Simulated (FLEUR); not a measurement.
Records of electronic-structure calculations.

## LiVS2: parallel and opposed starts

The structure is trigonal, space group P-3m1 (No. 164). Conventional cell: a = 3.380 Å, b = 3.380 Å, c = 6.138 Å, α = 90.00°, β = 90.00°, γ = 120.00°. Nearest to Li lie 6 S at 2.54 Å. Nearest to V lie 6 S at 2.43 Å. S has 3 V at 2.43 Å and 3 Li at 2.54 Å nearest. Farther neighbours and most contacts between anions are not listed.

```
method                             : PBE; all-electron FLAPW, Dirac cores, scalar-relativistic bands
program                            : FLEUR MaX-R8.1
settings of one run                : kmax 4.24 1/bohr, gmax 12.7 1/bohr, muffin tin radii Li: 2.8, V: 2.71, S: 1.77 bohr, lmax Li: [10, 8], V: [10, 8], S: [6, 4], hist occupations, smearing width 0.08 eV, mixer Anderson, mixing 0.05, max iterations 90, stop 2.00e-5 me/bohr³, collinear spin, 8×4×4 k-mesh, mesh matched on, starting moments 0 0 2 -2 0 0 0 0 μB
cost                               : 5 runs, 16 min in all on 4 MPI ranks of Intel Xeon 6975P-C (Granite Rapids), shared host (the runs of this entry)
notes                              : This is the lowest of 5 finished starts, no proof of the ground state.
lowest state found                 : antiferromagnetic (initial antiferro q=(0,1/2,0) +-)
largest site spin moment           : 1.56 μB
next finished state                : antiferromagnetic, 3.56 meV a seeded atom higher
energy gained by spin polarisation : 143 meV a seeded atom
```

The lowest state found is antiferromagnetic, reached from the start antiferro q=(0,1/2,0) +-, with moments up to 1.56 μB. The next finished state costs 3.6 meV a seeded atom.

[Logs and program files are shortened in this print: banners, set-up blocks, solver, clock and traceback lines can be left out without a mark of their own.]

[Logs are printed without paths, hosts, clocks, repeated set-up lines and the standing remarks that a program may print on its own settings, such as how far it seeks lower states.]

[Hosts, paths, dates, database ids (printed as entryN), source tags and the programs' standing remarks are cut or masked in the printed files.]

[Where a cell is said to come from a database of computed structures, the database is the Materials Project.]
